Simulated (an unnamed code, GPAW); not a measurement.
# SrVS3 (model structure): what the settings do to the optical spectrum

Settings are changed, step by step, from a base run on SrVS3 (model structure). The structure is a model built here, which may or may not match a known phase. It was built so: All O replaced by S in the Pm-3m structure of SrVO3. The cell is first relaxed with the unnamed code.

Program: GPAW 26.7.0. Level of theory: DFT, PBE, plane-wave PAW (GPAW data sets), scalar-relativistic, RPA, optical limit. Results are calculated unless marked as measured.

### 1. Starting point

Symmetry: Pm-3m, No. 221, cubic system. The conventional cell has a = 4.582 Å, b = 4.582 Å, c = 4.582 Å, α = 90.00°, β = 90.00°, γ = 90.00°. Nearest to Sr lie 12 S at 3.24 Å. Nearest to V lie 6 S at 2.29 Å. S has 2 V at 2.29 Å and 4 Sr at 3.24 Å nearest. All O replaced by S in the Pm-3m structure of SrVO3. Farther neighbours and most contacts between anions are not listed.

Coordinates:

```cif
data_structure
_symmetry_space_group_name_H-M 'Pm-3m'
_symmetry_Int_Tables_number 221
_cell_length_a 4.5816
_cell_length_b 4.5816
_cell_length_c 4.5816
_cell_angle_alpha 90.000
_cell_angle_beta 90.000
_cell_angle_gamma 90.000
_cell_volume 96.18
loop_
_atom_site_label
_atom_site_type_symbol
_atom_site_symmetry_multiplicity
_atom_site_Wyckoff_symbol
_atom_site_fract_x
_atom_site_fract_y
_atom_site_fract_z
_atom_site_occupancy
Sr1 Sr 1 b 0.50000 0.50000 0.50000 1
V1 V 1 a 0.00000 0.00000 0.00000 1
S1 S 3 d 0.00000 0.00000 0.50000 1
```

### 2. Relaxation

Spectra hang on bond lengths, so the cell is first brought to its minimum.

This step: DFT, PBE, plane-wave PAW, default files, scalar-relativistic, relaxation (unnamed code).

input.yaml

```yaml
crystal:
  lattice:
    - [4.581645, 0.0, 0.0]
    - [0.0, 4.581645, 0.0]
    - [0.0, 0.0, 4.581645]
  atoms:
    - { symbol: Sr, position: [0.5, 0.5, 0.5] }
    - { symbol: V, position: [0.0, 0.0, 0.0], spin: 2.0 }
    - { symbol: S, position: [0.0, 0.0, 0.5] }
    - { symbol: S, position: [0.0, 0.5, 0.0] }
    - { symbol: S, position: [0.5, 0.0, 0.0] }
magnetization:
  spin_polarized: true
kpoints:
  mp_grid: { grid: [5, 5, 5] }
scf:
  occupations: { method: fermi_dirac, width: 0.05 }
hamiltonian:
  xc: pbe
output:
  forces: true
  stress: true
  write_density: true
  write_potential: true
  elf: true
  volumetric_format: npy
relax:
  f_tol: 0.02
  max_steps: 50
  cell: {}
```

Command:

```bash
> dft run input.yaml --threads 1 --pin off --max-ram 4096MiB --backend cpu --events-out ev --progress --plain --runs-dir out
```

Numbers of over 12 decimals in the logs are rounded to 6 here.

Output:

```text
Engine: dft, aarch64-unknown-linux-gnu
Pseudopotentials: kind: paw
Pseudopotential: Sr, paw, valence charge 10, recommended cutoff 420 eV (normal), Sr.paw
Pseudopotential: V, paw, valence charge 13, recommended cutoff 420 eV (normal), V.paw
Pseudopotential: S, paw, valence charge 6, recommended cutoff 420 eV (normal), S.paw
Functional definition: PBE
[...]
cell:  # Å, volume = 102.9237 Å³
    - [4.686390, 0, 0]
    - [0, 4.686390, 0.0]
    - [0, 0.0, 4.686390]
  atoms:
    - { symbol: Sr, position: [0.500000, 0.500000, 0.500000] }
    - { symbol: V, position: [0, 0, 0] }
    - { symbol: S, position: [0, 0, 0.500000] }
    - { symbol: S, position: [0, 0.500000, 0] }
    - { symbol: S, position: [0.500000, 0, 0] }
[key lines of the parts left out:]
SCF converged after 10 iterations
Magnetization: 0.7859 μB (20.8929 up, 20.1071 down)
Free energy (F): -9168.725995 eV
Fermi energy:    8.583411 eV
P = ⅓ Tr σ = 0.0100 GPa (0.100 kbar)
```

Wall time 21 s (1 thread of Arm Neoverse V2, shared host); peak memory 0.38 GiB.

Relaxation path:

```tsv
step	energy less that of the first step (eV)	largest force component (eV/Å)	pressure (GPa)	volume (Å³)
1	0.0000	0.0000	6.16	96.18
2	-0.1184	0.0000	0.92	101.76
3	-0.1216	0.0000	0.09	102.81
4	-0.1216	0.0000	0.00	102.92
5*	-0.1224	0.0000	0.01	102.92
```

Relaxation steps marked * repeat the geometry before them on a plane-wave basis chosen anew for their cell, so energy and pressure can jump there.

Forces are held to the 48 operations that the run works with; a distortion that breaks them can't arise in this run.

```tsv
conventional cell, symmetrised	before	after	change
a (Å)	4.582	4.686	+2.3 %
b (Å)	4.582	4.686	+2.3 %
c (Å)	4.582	4.686	+2.3 %
volume (Å³/atom)	19.24	20.58	+7.0 %
```

Final coordinates:

```
Sr V S
1.0
     4.68639    0.00000    0.00000
     0.00000    4.68639    0.00000
     0.00000    0.00000    4.68639
Sr V S
1 1 3
Direct
  0.50000 0.50000 0.50000
  0.00000 0.00000 0.00000
  0.00000 0.00000 0.50000
  0.00000 0.50000 0.00000
  0.50000 0.00000 0.00000
```

The relaxation ends with a pressure of 0.01 GPa.

### 3. Ground state

First the ground state: is it a metal or has it a gap?

This step: DFT, PBE, plane-wave PAW (GPAW data sets), scalar-relativistic, ground state (GPAW 26.7.0).

gs.py

```python
from ase import Atoms
from ase.dft.bandgap import bandgap
from gpaw import GPAW, PW, FermiDirac

atoms = Atoms(['Sr', 'V', 'S', 'S', 'S'],
              cell=[[4.68639045, 0.00000000, 0.00000000],
                    [0.00000000, 4.68639045, 0.00000000],
                    [0.00000000, 0.00000000, 4.68639045]],
              scaled_positions=[[0.50000000, 0.50000000, 0.50000000],
                                [0.00000000, 1.00000000, 1.00000000],
                                [1.00000000, 1.00000000, 0.50000000],
                                [1.00000000, 0.50000000, 1.00000000],
                                [0.50000000, 0.00000000, 1.00000000]],
              pbc=[True, True, True])
atoms.set_initial_magnetic_moments([0.0, 2.0, 0.0, 0.0, 0.0])
atoms.calc = GPAW(mode=PW(400), xc='PBE', kpts={'size': (5, 5, 5), 'gamma': True},
                  occupations=FermiDirac(0.05), maxiter=150, txt='gs.txt')
print('energy (eV)', atoms.get_potential_energy())
print('Fermi level (eV)', atoms.calc.get_fermi_level())
print('valence electrons', atoms.calc.get_number_of_electrons())
print('gap (eV)', bandgap(atoms.calc, output=None)[0])
print('direct gap (eV)', bandgap(atoms.calc, direct=True, output=None)[0])
print('moments', atoms.get_magnetic_moments().round(3).tolist())
atoms.calc.write('gs.gpw')
```

Command:

```bash
> OMP_NUM_THREADS=1 python gs.py
```

Output:

```text
__  _  _
 | _ |_)|_||  |
 |__||  | ||/\| - 26.7.0

Versions:
  Python: 3.12.14
  ASE:    3.29.0
  Numpy:  2.5.5
  Scipy:  1.18.1
  Libxc:  7.0.0

Input parameters:
  mode=PW(ecut=400.0),
  kpts=MonkhorstPack(size=(5, 5, 5), gamma=True),
  maxiter=150,
  occupations=Occupations(name='fermi-dirac', width=0.05, fixmagmom=False),
  xc=XC(name='PBE')

Diagonalizing LCAO Hamiltonian
Converting LCAO to pw mode
[...]
|         16 |         5.023 |     1.000 |         5.017 |     1.000 |
[...]
|         28 |        10.634 |     0.000 |        10.715 |     0.000 |
|         29 |        10.634 |     0.000 |        10.715 |     0.000 |

No gap
No difference between direct/indirect transitions

--- standard output ---
energy (eV) -28.272758
Fermi level (eV) 6.447275
valence electrons 41.0
gap (eV) 0.0
direct gap (eV) 0.0
moments [0.002, 0.723, -0.01, -0.01, -0.01]
[key lines of the parts left out:]
Converged in 13 steps
Free energy:     -28.283871
dipole moment: (-41.421205, -41.421205, -41.421205)  # |e|*Ang
```

This step gave:

- energy: -28.27 eV
- Fermi energy: 6.447 eV
- electrons: 41
- site moments: 0.002, 0.723, -0.01, -0.01, -0.01 μB

There are states at the Fermi level within the smearing, so the occupations stay smeared and the carriers get a Drude term.

### 4. Bands for the response

The response needs many more empty bands than the density does.

This step: DFT, PBE, plane-wave PAW (GPAW data sets), scalar-relativistic, bands at fixed density (GPAW 26.7.0).

nscf.py

```python
from ase.dft.bandgap import bandgap
from gpaw import GPAW, FermiDirac

calc = GPAW('gs.gpw').fixed_density(kpts={'size': (8, 8, 8), 'gamma': True}, nbands=62, convergence={'bands': 56},
                                    occupations=FermiDirac(0.05), txt='nscf.txt')
print('gap (eV)', bandgap(calc, output=None)[0])
print('direct gap (eV)', bandgap(calc, direct=True, output=None)[0])
print('top band over the Fermi level (eV)', min(calc.get_eigenvalues(kpt=k)[55] for k in range(len(calc.get_ibz_k_points()))) - calc.get_fermi_level())
calc.write('full.gpw', mode='all')
```

Command:

```bash
> OMP_NUM_THREADS=1 python nscf.py
```

Output:

```text
Diagonalizing LCAO Hamiltonian
Converting LCAO to pw mode
convergence criteria:
- Maximum integral of absolute [eigenst]ate change: 4e-08 eV^2 / valence electron
maximum number of iterations: 150

SCF iterations
|iter     |      energy | eigst |  dens |  magmom |
|iter:   1||             | +3.19 |       |  +0.7871|
|iter:   2||             | +2.10 |       |  +0.7871|
|iter:   3||             | +1.15 |       |  +0.7871|
[...]
|iter:  13||             | -6.77 |       |  +0.7871|
|iter:  14||             | -7.34 |       |  +0.7871|
|iter:  15||             | -7.74c|       |  +0.7871|
SCF steps: 15
  __  _  _
 | _ |_)|_||  |
 |__||  | ||/\| - 26.7.0

Versions:
  Python: 3.12.14
  ASE:    3.29.0
  Numpy:  2.5.5
  Scipy:  1.18.1
  Libxc:  7.0.0

Input parameters:
  mode=PW(ecut=400.0),
  convergence={'bands': 56},
  gpts=array([24, 24, 24]),
  kpts=MonkhorstPack(size=(8, 8, 8), gamma=True),
  maxiter=150,
  nbands=62,
  occupations=Occupations(name='fermi-dirac', width=0.05, fixmagmom=False),
  parallel={},
  xc=XC(name='PBE')

--- standard output ---
gap (eV) 0.0
direct gap (eV) 0.0
top band over the Fermi level (eV) 18.684747
```

### 5. Dielectric function, RPA

Local fields let the induced charge screen the field inside the cell, which as a rule lowers ε, most along directions where the density is uneven.

This step: DFT, PBE, plane-wave PAW (GPAW data sets), scalar-relativistic, RPA, optical limit (GPAW 26.7.0).

df.py

```python
from gpaw.response.df import DielectricFunction

df = DielectricFunction('full.gpw', frequencies={'type': 'nonlinear', 'domega0': 0.03, 'omega2': 8},
                        ecut=50,
                        eta=0.1,
                        nbands=56,
                        rate=0.1,
                        txt='df.txt')
for direction in ['x']:
    df.get_dielectric_function(xc='RPA', direction=direction, filename=f'df_{direction}.csv')
```

Command:

```bash
> OMP_NUM_THREADS=1 python df.py
```

Output:

```text
Using integrator: PointIntegrator
NonLinearFrequencyDescriptor(from 0.000 to 87.150 eV, 528 points)
Nonperiodic BCs:  [False False False]
Using integrator: PointIntegrator
NonLinearFrequencyDescriptor(from 0.000 to 87.150 eV, 528 points)
Nonperiodic BCs:  [False False False]
Using integrator: PointIntegrator

Calculating chi0 body with:
    Ground state adapter containing:
    Number of spins: 2
    Number of kpoints: 512
    Number of irreducible kpoints: 35
    Number of completely occupied states: 17
    Number of partially occupied states: 25

[...]
Integral kind: spectral function wings

Calculating drude chi0 with:
    Number of frequency points:528
    Plasma frequency decay rate: 0.1 eV

    Ground state adapter containing:
    Number of spins: 2
    Number of kpoints: 512
    Number of irreducible kpoints: 35
    Number of completely occupied states: 17
    Number of partially occupied states: 25

Symmetries of q_c:
    Direct symmetries (Uq -> q): 48
    Indirect symmetries (TUq -> q): 0
In total 48 allowed symmetries.

35 groups of equivalent kpoints. 93.1640625% reduction.

Integral kind: intraband
Plasma frequency:
[[3.64-0.j 0.  +0.j 0.  +0.j]
 [0.  +0.j 3.64-0.j 0.  +0.j]
 [0.  +0.j 0.  +0.j 3.64-0.j]]
```

Sum at mesh points, not converged in k. The Im ε, E ∥ x by photon energy; read off at these points:

```tsv
photon energy (eV)	Im ε, E ∥ x
0.50	34.9
1.00	19.9
1.18	21.2
1.50	15.9
2.00	11.0
2.50	3.77
3.00	4.08
3.50	3.28
4.00	3.11
4.50	4.82
4.89	7.08
5.00	6.80
5.50	5.86
6.00	4.19
6.50	3.73
7.00	3.05
7.50	2.49
8.00	3.85
8.50	3.33
9.00	3.35
9.50	3.26
10.00	2.72
10.50	2.21
11.00	2.37
11.50	1.83
12.00	1.72
12.50	1.24
13.00	1.27
13.50	1.21
14.00	1.18
14.50	1.10
15.00	1.09
15.50	1.22
16.00	1.13
16.50	0.963
17.00	0.888
17.50	1.07
18.00	0.877
18.50	0.703
```

The Im ε, E ∥ x has a distinct peak at 4.89 eV. 

### 6. Carrier damping, 0.01 eV

The carriers' scattering rate is a typed number in the Drude term.

Changes to df.py since step 5:

```diff
@@ -6,3 +6,3 @@
                         nbands=56,
-                        rate=0.1,
+                        rate=0.01,
                         txt='df.txt')
```

Command:

```bash
> OMP_NUM_THREADS=1 python df.py
```

Output:

```text
Using integrator: PointIntegrator
NonLinearFrequencyDescriptor(from 0.000 to 87.150 eV, 528 points)
Nonperiodic BCs:  [False False False]
Using integrator: PointIntegrator
NonLinearFrequencyDescriptor(from 0.000 to 87.150 eV, 528 points)
Nonperiodic BCs:  [False False False]
Using integrator: PointIntegrator

Calculating chi0 body with:
    Ground state adapter containing:
    Number of spins: 2
    Number of kpoints: 512
    Number of irreducible kpoints: 35
    Number of completely occupied states: 17
    Number of partially occupied states: 25

[...]
Integral kind: spectral function wings

Calculating drude chi0 with:
    Number of frequency points:528
    Plasma frequency decay rate: 0.01 eV

    Ground state adapter containing:
    Number of spins: 2
    Number of kpoints: 512
    Number of irreducible kpoints: 35
    Number of completely occupied states: 17
    Number of partially occupied states: 25

Symmetries of q_c:
    Direct symmetries (Uq -> q): 48
    Indirect symmetries (TUq -> q): 0
In total 48 allowed symmetries.

35 groups of equivalent kpoints. 93.1640625% reduction.

Integral kind: intraband
Plasma frequency:
[[3.64-0.j 0.  +0.j 0.  +0.j]
 [0.  +0.j 3.64-0.j 0.  +0.j]
 [0.  +0.j 0.  +0.j 3.64-0.j]]
```

The Im ε has structure finer than the step of the table below, so its rows give means over 1 eV, whole bins alone (the curve runs from 0.305 to 18.6 eV). Peaks (eV: height): base run 4.9: 7.09; carrier damping, 0.01 eV 0.7: 22.4, 1.2: 19.8, 4.9: 7.07.

The runs together. Table of Im ε by photon energy; means over each step:

```tsv
photon energy (eV)	base run	carrier damping, 0.01 eV
1	22.5	18.5
2	9.38	9.05
3	3.77	3.67
4	3.55	3.52
5	6.27	6.25
6	4.55	4.53
7	3.06	3.05
8	3.16	3.16
9	3.31	3.30
10	2.66	2.65
11	2.16	2.16
12	1.66	1.66
13	1.26	1.26
14	1.19	1.19
15	1.09	1.09
16	1.11	1.11
17	0.942	0.942
18	0.911	0.911
```

### 7. Tetrahedron sum

Tetrahedron integration interpolates energies linearly between mesh points.

Changes to df.py since step 6:

```diff
@@ -6,3 +6,4 @@
                         nbands=56,
-                        rate=0.01,
+                        integrationmode='tetrahedron integration',
+                        rate=0.1,
                         txt='df.txt')
```

Command:

```bash
> OMP_NUM_THREADS=1 python df.py
```

Output:

```text
Using integrator: TetrahedronIntegrator
NonLinearFrequencyDescriptor(from 0.000 to 87.150 eV, 528 points)
Nonperiodic BCs:  [False False False]
Using integrator: TetrahedronIntegrator
NonLinearFrequencyDescriptor(from 0.000 to 87.150 eV, 528 points)
Nonperiodic BCs:  [False False False]
Using integrator: TetrahedronIntegrator

Calculating chi0 body with:
    Ground state adapter containing:
    Number of spins: 2
    Number of kpoints: 512
    Number of irreducible kpoints: 35
    Number of completely occupied states: 17
    Number of partially occupied states: 25

[...]
In total 48 allowed symmetries.

35 groups of equivalent kpoints. 93.1640625% reduction.

Calculating drude chi0 with:
    Number of frequency points:528
    Plasma frequency decay rate: 0.1 eV

    Ground state adapter containing:
    Number of spins: 2
    Number of kpoints: 512
    Number of irreducible kpoints: 35
    Number of completely occupied states: 17
    Number of partially occupied states: 25

Symmetries of q_c:
    Direct symmetries (Uq -> q): 48
    Indirect symmetries (TUq -> q): 0
In total 48 allowed symmetries.

35 groups of equivalent kpoints. 93.1640625% reduction.

Plasma frequency:
[[2.65+0.j 0.  +0.j 0.  +0.j]
 [0.  +0.j 2.65+0.j 0.  +0.j]
 [0.  +0.j 0.  +0.j 2.65+0.j]]
```

The tetrahedron sum gives smoother curves; where it departs from the point sum, at least one of the two isn't converged on this mesh.

(Part 1 of 2 ends here.)

[Machine, clock and banner lines and Python warnings are left out of the logs.]

[Logs are printed without paths, hosts, clocks, repeated set-up lines and the standing remarks that a program may print on its own settings, such as how far it seeks lower states.]

[Hosts, paths, dates, database ids (printed as entryN), source tags and the programs' standing remarks are cut or masked in the printed files.]
